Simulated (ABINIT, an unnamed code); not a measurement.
# CO2 (P4_2/mnm): G0W0 on several meshes in ABINIT

Aim: the GW shift of CO2 (P4_2/mnm) against the k mesh.

Program: ABINIT 10.8.3. Level of theory: LDA and many-body steps on it, plane waves. Results are calculated unless marked as measured.

**1. Set-up**

Symmetry: P4_2/mnm, No. 136, tetragonal system. The conventional cell has a = 4.227 Å, b = 4.227 Å, c = 4.688 Å, α = 90.00°, β = 90.00°, γ = 90.00°. Nearest to C lie 2 O at 1.17 Å. Nearest to O lie 1 C at 1.17 Å. Farther neighbours and most contacts between anions are not listed.

Structure file:

```cif
data_structure
_symmetry_space_group_name_H-M 'P 1'
_symmetry_Int_Tables_number 1
_cell_length_a 4.2272
_cell_length_b 4.2272
_cell_length_c 4.6878
_cell_angle_alpha 90.000
_cell_angle_beta 90.000
_cell_angle_gamma 90.000
_cell_volume 83.77
loop_
_atom_site_label
_atom_site_type_symbol
_atom_site_fract_x
_atom_site_fract_y
_atom_site_fract_z
_atom_site_occupancy
C1 C 0.50000 0.50000 0.50000 1
C2 C 0.00000 0.00000 0.00000 1
O3 O 0.30483 0.69517 0.50000 1
O4 O 0.69517 0.30483 0.50000 1
O5 O 0.19517 0.19517 0.00000 1
O6 O 0.80483 0.80483 0.00000 1
```

The cell and positions are those that the Materials Project relaxed with its own functionals (PBE, PBE+U or r2SCAN), kept fixed.

**2. Empty states on the mesh, 2×2×2 mesh, 166 bands**

This step: ABINIT 10.8.3; DFT, LDA, plane waves, norm-conserving pseudopotentials.

The sums over transitions need many empty states on a uniform mesh; this step solves for them.

The input, run.abi:

```
acell 3*1.0 Angstrom
rprim 
  4.227212790000 0.000000000000 0.000000000000
  0.000000000000 4.227212790000 0.000000000000
  0.000000000000 0.000000000000 4.687771590000
ntypat 2
znucl 6 8
natom 6
typat 1 1 2 2 2 2
xred 
  0.500000000000 0.500000000000 0.500000000000
  0.000000000000 0.000000000000 0.000000000000
  0.304826860000 0.695173140000 0.500000000000
  0.695173140000 0.304826860000 0.500000000000
  0.195173140000 0.195173140000 0.000000000000
  0.804826860000 0.804826860000 0.000000000000
pp_dirpath "pseudos"
pseudos "C.upf, O.upf"
ecut 37
ngkpt 2 2 2
nshiftk 1
shiftk 0 0 0
kptopt 1
chksymbreak 0
iscf -2
irdden 1
istwfk *1
nband 166
nbdbuf 14
tolwfr 1e-09
nstep 60
prtvol 0
indata_prefix "in"
outdata_prefix "out"
tmpdata_prefix "tmp"
```

Run with:

```bash
> OMP_NUM_THREADS=1 mpirun -n 4 abinit run.abi > log
```

Numbers of over 12 decimals in the logs are rounded to 6 here.

What it wrote:

```text
.Version 10.8.3 of ABINIT. v10.8.2 released Aug 2026.

 Symmetries : space group P4_2/m n m (#136); Bravais tP (primitive tetrag.)
[... echo of the input left out ...]
== DATASET  1 ==================================================================
-   mpi_nproc: 4, omp_nthreads: 1 (-1 if OMP is not activated)

--- !DatasetInfo
iteration_state: {dtset: 1, }
dimensions: {natom: 6, nkpt: 6, mband: 166, nsppol: 1, nspinor: 1, nspden: 1, mpw: 6088, }
cutoff_energies: {ecut:  37.0, pawecutdg:  -1.0, }
[...]
2.62740    2.64346    2.65171    2.66574    2.66796    2.67507    2.68829    2.68829
   2.69934    2.81110    2.81110    2.86666    2.87318    2.87325    2.89562    2.89618
   2.89687    2.91556    2.91650    2.91724    2.92102    2.93347
 prteigrs : prtvol=0 or 1, do not print more k-points.

== END DATASET(S) ==============================================================
================================================================================

 -outvars: echo values of variables after computation  --------
            nband         166
             nkpt           6
          spgroup         136
 [... the other variables as echoed above ...]

 Calculation completed.
```

Elapsed: 62 s, on 4 MPI ranks of Arm Neoverse V2, shared host; peak memory 0.39 GiB.

Numbers from this step:

| Quantity | Value |
| --- | --- |
| gap | 6.325 eV |
| k of the valence top | 0.5, 0.5, 0.5 |
| k of the conduction bottom | 0, 0, 0 |
| least direct gap | 6.811 eV |
| k points computed | 6 |
| lowest point of the top converged band, above the valence top | 76.5949 eV |

On this mesh the gap is 6.325 eV.

The density comes from a self-consistent run that is not shown.

**3. Screening, 2×2×2 mesh, 71 bands, screening to 114.3 eV**

The RPA dielectric matrix is built and inverted for each q.

This step: RPA screening on LDA, plane waves, norm-conserving pseudopotentials.

run.abi: that of step 2 with these lines changed.

```diff
@@ -24,10 +24,11 @@
 chksymbreak 0
-iscf -2
-irdden 1
 istwfk *1
-nband 166
-nbdbuf 14
-tolwfr 1e-09
-nstep 60
-prtvol 0
+occopt 1
+irdwfk 1
+optdriver 3
+nband 71
+ecuteps 4.2
+inclvkb 2
+awtr 1
+symchi 1
 indata_prefix "in"
```

What it wrote:

```text
.Version 10.8.3 of ABINIT. v10.8.2 released Aug 2026.

 Symmetries : space group P4_2/m n m (#136); Bravais tP (primitive tetrag.)
[... echo of the input left out ...]
== DATASET  1 ==================================================================
-   mpi_nproc: 4, omp_nthreads: 1 (-1 if OMP is not activated)

--- !DatasetInfo
iteration_state: {dtset: 1, }
dimensions: {natom: 6, nkpt: 6, mband: 71, nsppol: 1, nspinor: 1, nspden: 1, mpw: 6088, }
cutoff_energies: {ecut:  37.0, pawecutdg:  -1.0, }
electrons: {nelect:   3.20000000E+01, charge:   0.00000000E+00, occopt:   1.00000000E+00, tsmear:   1.00000000E-02, }

 SCREENING: Calculation of the susceptibility and dielectric matrices

 Based on a program developped by R.W. Godby, V. Olevano, G. Onida, and L. Reining.
 Incorporated in ABINIT by V. Olevano, G.-M. Rignanese, and M. Torrent.
.Using double precision arithmetic ; gwpc =  8

[... cell and pseudopotentials left out ...]
--------------------------------------------------------------------------------

 ==== K-mesh for the wavefunctions ====
 Number of points in the irreducible wedge :     6
[... list of points left out ...]
 Together with 16 symmetry operations and time-reversal symmetry
 yields     8 points in the full Brillouin Zone.

 ==== Q-mesh for the screening function ====
 Number of points in the irreducible wedge :     6
[... list of points left out ...]
 Together with 16 symmetry operations and time-reversal symmetry
 yields     8 points in the full Brillouin Zone.

 setmesh: FFT mesh size selected  =    30x   30x   36
          total number of points  =        32400

 vcoul_init : cutoff-mode = AUXILIARY_FUNCTION
 q-points for optical limit:   1
     1)      0.000010    0.000020    0.000030

- screening: taking advantage of time-reversal symmetry
- Maximum band index for partially occupied states nbvw = 16
- Remaining bands to be divided among processors   nbcw = 55
- Number of bands treated by each node ~13

 Number of electrons calculated from density =   32.0000; Expected =   32.0000
 average of density, n =  0.056608
 r_s =    1.6156
 omega_plasma =   22.9506 [eV]

 calculating chi0 at frequencies [eV] :
  1    0.000000E+00    0.000000E+00
  2    0.000000E+00    2.295065E+01

--------------------------------------------------------------------------------
  q-point number  1        q = ( 0.000000, 0.000000, 0.000000) [r.l.u.]
--------------------------------------------------------------------------------
[... chi0 elements left out ...]
 For q-point:  0.000010 0.000020 0.000030
  dielectric constant =   1.8751
  dielectric constant without local fields =   2.2716

  Average fulfillment of the sum rule on Im[epsilon] for q-point    1 :     43.59  [%]
[... wings left out ...]
  q-point number  2        q = ( 0.500000, 0.000000, 0.000000) [r.l.u.]
--------------------------------------------------------------------------------
[... chi0 elements left out ...]
  Average fulfillment of the sum rule on Im[epsilon] for q-point    2 :     53.06  [%]

 [... 4 further q-points ...]
```

The job ended after 9.6 s (4 MPI ranks; peak memory 0.86 GiB).

This step gave:

```
ε∞ with local fields, on this mesh, along the program's q direction : 1.875
the same without local fields                                       : 2.272
plasma frequency                                                    : 22.95 eV
plane waves in the screening matrix                                 : 237
```

Local fields lower ε∞ by 17 %. On a Γ-centred mesh this coarse the value itself is usually too large, while a short band sum pulls it down.

**4. 2×2×2**

The self-energy is evaluated for the states that the input lists, and the levels follow from it, in one-shot runs by the linearised quasiparticle equation.

This step: G0W0 on LDA, plane waves, norm-conserving pseudopotentials.

run.abi: that of step 3 with these lines changed.

```diff
@@ -27,8 +27,17 @@
 irdwfk 1
-optdriver 3
+optdriver 4
 nband 71
+gwcalctyp 0
+ecutsigx 37
+symsigma 1
+nkptgw 2
+kptgw 
+  0.5000000000 0.5000000000 0.5000000000
+  0.0000000000 0.0000000000 0.0000000000
+bdgw 
+  15 18
+  15 18
 ecuteps 4.2
-inclvkb 2
-awtr 1
-symchi 1
+irdscr 1
+ppmodel 1
 indata_prefix "in"
```

What it wrote:

```text
.Version 10.8.3 of ABINIT. v10.8.2 released Aug 2026.

 Symmetries : space group P4_2/m n m (#136); Bravais tP (primitive tetrag.)
[... echo of the input left out ...]
== DATASET  1 ==================================================================
-   mpi_nproc: 4, omp_nthreads: 1 (-1 if OMP is not activated)

--- !DatasetInfo
iteration_state: {dtset: 1, }
dimensions: {natom: 6, nkpt: 6, mband: 71, nsppol: 1, nspinor: 1, nspden: 1, mpw: 6088, }
cutoff_energies: {ecut:  37.0, pawecutdg:  -1.0, }
electrons: {nelect:   3.20000000E+01, charge:   0.00000000E+00, occopt:   1.00000000E+00, tsmear:   1.00000000E-02, }

 SIGMA: Calculation of the GW corrections

 Based on a program developped by R.W. Godby, V. Olevano, G. Onida, and L. Reining.
 Incorporated in ABINIT by V. Olevano, G.-M. Rignanese, and M. Torrent.
.Using double precision arithmetic ; gwpc =  8

[... cell and pseudopotentials left out ...]
--------------------------------------------------------------------------------

 ==== K-mesh for the wavefunctions ====
 Number of points in the irreducible wedge :     6
[... list of points left out ...]
 Together with 16 symmetry operations and time-reversal symmetry
 yields     8 points in the full Brillouin Zone.

 ==== Q-mesh for screening function ====
 Number of points in the irreducible wedge :     6
[... list of points left out ...]
 Together with 16 symmetry operations and time-reversal symmetry
 yields     8 points in the full Brillouin Zone.

 vcoul_init : cutoff-mode = AUXILIARY_FUNCTION
 q-points for optical limit:   1
     1)      0.000010    0.000020    0.000030
 setmesh: FFT mesh size selected  =    48x   48x   54
          total number of points  =       124416

 Number of electrons calculated from density =   32.0000; Expected =   32.0000
 average of density, n =  0.056608
 r_s =    1.6156
 omega_plasma =   22.9506 [eV]

 === KS Band Gaps ===
  >>>> For spin  1
   Minimum direct gap =   6.8109 [eV], located at k-point      :   0.0000  0.0000  0.0000
   Fundamental gap    =   6.3247 [eV], Top of valence bands at :   0.5000  0.5000  0.5000
                                       Bottom of conduction at :   0.0000  0.0000  0.0000
 SIGMA fundamental parameters:
 PLASMON POLE MODEL  1
 number of plane-waves for SigmaX                 6085
 number of plane-waves for SigmaC and W            237
 number of plane-waves for wavefunctions          6085
 number of bands                                    71
 number of independent spin polarizations            1
 number of spinorial components                      1
 number of k-points in IBZ                           6
 number of q-points in IBZ                           6
 number of symmetry operations                      16
 number of k-points in BZ                            8
 number of q-points in BZ                            8
 number of frequencies for dSigma/dE                 9
 frequency step for dSigma/dE [eV]                0.25
 number of omega for Sigma on real axis              0
 max omega for Sigma on real axis  [eV]           0.00
 zcut for avoiding poles [eV]                     0.10

 EPSILON^-1 parameters (SCR file):
 dimension of the eps^-1 matrix on file            237
 dimension of the eps^-1 matrix used               237
 number of plane-waves for wavefunctions          6085
 number of bands                                    71
 number of q-points in IBZ                           6
 number of frequencies                               2
 number of real frequencies                          1
 number of imag frequencies                          1

 matrix elements of self-energy operator (all in [eV])

 Perturbative Calculation

--- !SelfEnergy_ee
iteration_state: {dtset: 1, }
kpoint     : [   0.500,    0.500,    0.500, ]
spin       : 1
KS_gap     :    7.549
QP_gap     :   12.671
Delta_QP_KS:    5.122
data: !SigmaeeData |
     Band     E0 <VxcDFT>   SigX SigC(E0)      Z dSigC/dE  Sig(E)    E-E0       E
       15  -3.443 -19.940 -25.029   3.209   0.827  -0.209 -21.495  -1.555  -4.998
       16  -3.443 -19.940 -25.029   3.209   0.827  -0.209 -21.495  -1.555  -4.998
       17   4.107 -15.387  -9.238  -1.989   0.857  -0.166 -11.820   3.567   7.674
       18   4.107 -15.387  -9.238  -1.989   0.857  -0.166 -11.820   3.567   7.674

--- !SelfEnergy_ee
iteration_state: {dtset: 1, }
kpoint     : [   0.000,    0.000,    0.000, ]
spin       : 1
KS_gap     :    6.811
QP_gap     :   10.692
Delta_QP_KS:    3.881
data: !SigmaeeData |
     Band     E0 <VxcDFT>   SigX SigC(E0)      Z dSigC/dE  Sig(E)    E-E0       E
       15  -3.929 -19.297 -24.471   3.216   0.829  -0.207 -20.920  -1.622  -5.551
       16  -3.929 -19.297 -24.471   3.216   0.829  -0.207 -20.920  -1.622  -5.551
       17   2.882 -10.698  -5.594  -2.556   0.887  -0.128  -8.439   2.259   5.140
       18   3.900 -16.175 -10.078  -1.743   0.853  -0.173 -12.463   3.712   7.612

== END DATASET(S) ==============================================================
================================================================================

 -outvars: echo values of variables after computation  --------
           etotal      0.0000000000E+00
            nband          71
             nkpt           6
          spgroup         136
 [... the other variables as echoed above ...]

 Calculation completed.
```

The job ended after 4.1 s (4 MPI ranks; peak memory 0.65 GiB; 16 s of CPU time).

This step gave:

```
G0W0 gap on the points computed              : 10.14 eV
starting gap on the mesh                     : 6.325 eV
k of the valence top                         : 0.5, 0.5, 0.5
k of the conduction bottom                   : 0, 0, 0
Z at the valence top                         : 0.827
Z at the conduction bottom                   : 0.887
least direct G0W0 gap on the computed points : 10.69 eV
```

The gap on the mesh goes from 6.32 eV to 10.14 eV, a correction of +3.81 eV.

**5. Empty states on the mesh, 4×4×4 mesh, 77 bands**

This step: DFT, LDA, plane waves, norm-conserving pseudopotentials.

run.abi: that of step 4 with these lines changed.

```diff
@@ -19,3 +19,3 @@
 ecut 37
-ngkpt 2 2 2
+ngkpt 4 4 4
 nshiftk 1
@@ -24,20 +24,10 @@
 chksymbreak 0
+iscf -2
+irdden 1
 istwfk *1
-occopt 1
-irdwfk 1
-optdriver 4
-nband 71
-gwcalctyp 0
-ecutsigx 37
-symsigma 1
-nkptgw 2
-kptgw 
-  0.5000000000 0.5000000000 0.5000000000
-  0.0000000000 0.0000000000 0.0000000000
-bdgw 
-  15 18
-  15 18
-ecuteps 4.2
-irdscr 1
-ppmodel 1
+nband 77
+nbdbuf 6
+tolwfr 1e-09
+nstep 60
+prtvol 0
 indata_prefix "in"
```

What it wrote:

```text
.Version 10.8.3 of ABINIT. v10.8.2 released Aug 2026.

 Symmetries : space group P4_2/m n m (#136); Bravais tP (primitive tetrag.)
[... echo of the input left out ...]
== DATASET  1 ==================================================================
-   mpi_nproc: 4, omp_nthreads: 1 (-1 if OMP is not activated)

--- !DatasetInfo
iteration_state: {dtset: 1, }
dimensions: {natom: 6, nkpt: 18, mband: 77, nsppol: 1, nspinor: 1, nspden: 1, mpw: 6100, }
cutoff_energies: {ecut:  37.0, pawecutdg:  -1.0, }
[...]
1.17723    1.17723    1.25152    1.26850    1.28480    1.32013    1.33700    1.33700
   1.36283    1.37186    1.37186    1.40001    1.43926    1.43926    1.45024    1.46331
   1.46857    1.46857    1.48496    1.50666    1.50758
 prteigrs : prtvol=0 or 1, do not print more k-points.

== END DATASET(S) ==============================================================
================================================================================

 -outvars: echo values of variables after computation  --------
            nband          77
             nkpt          18
          spgroup         136
 [... the other variables as echoed above ...]

 Calculation completed.
```

Elapsed: 46 s, on 4 MPI ranks; peak memory 0.41 GiB.

This step gave:

```
gap                                                           : 6.325 eV
k of the valence top                                          : 0.5, 0.5, 0.5
k of the conduction bottom                                    : 0, 0, 0
least direct gap                                              : 6.811 eV
k points computed                                             : 18
lowest point of the top converged band, above the valence top : 41.67 eV
```

On this mesh the gap is 6.325 eV.

[end of part 1 of 2]

[Paths, hosts, dates, memory and timing lines, banners, echoed tables and standing remarks are left out of the program output.]

[Logs are printed without paths, hosts, clocks, repeated set-up lines and the standing remarks that a program may print on its own settings, such as how far it seeks lower states.]

[Runs of the session that timed out or met a known fault of the program may be left out.]

[Hosts, paths, dates, database ids (printed as entryN), source tags and the programs' standing remarks are cut or masked in the printed files.]

[G0W0 gaps are taken among the corrected bands and points alone; a level outside them can change the order at an edge.]

[Where the unnamed code stands beside ABINIT at settings called matched, ABINIT's density can come from a denser mesh and the files from another edition; pairs whose starting gaps differed by over 0.03 eV were left out, so agreement reads better than it is.]
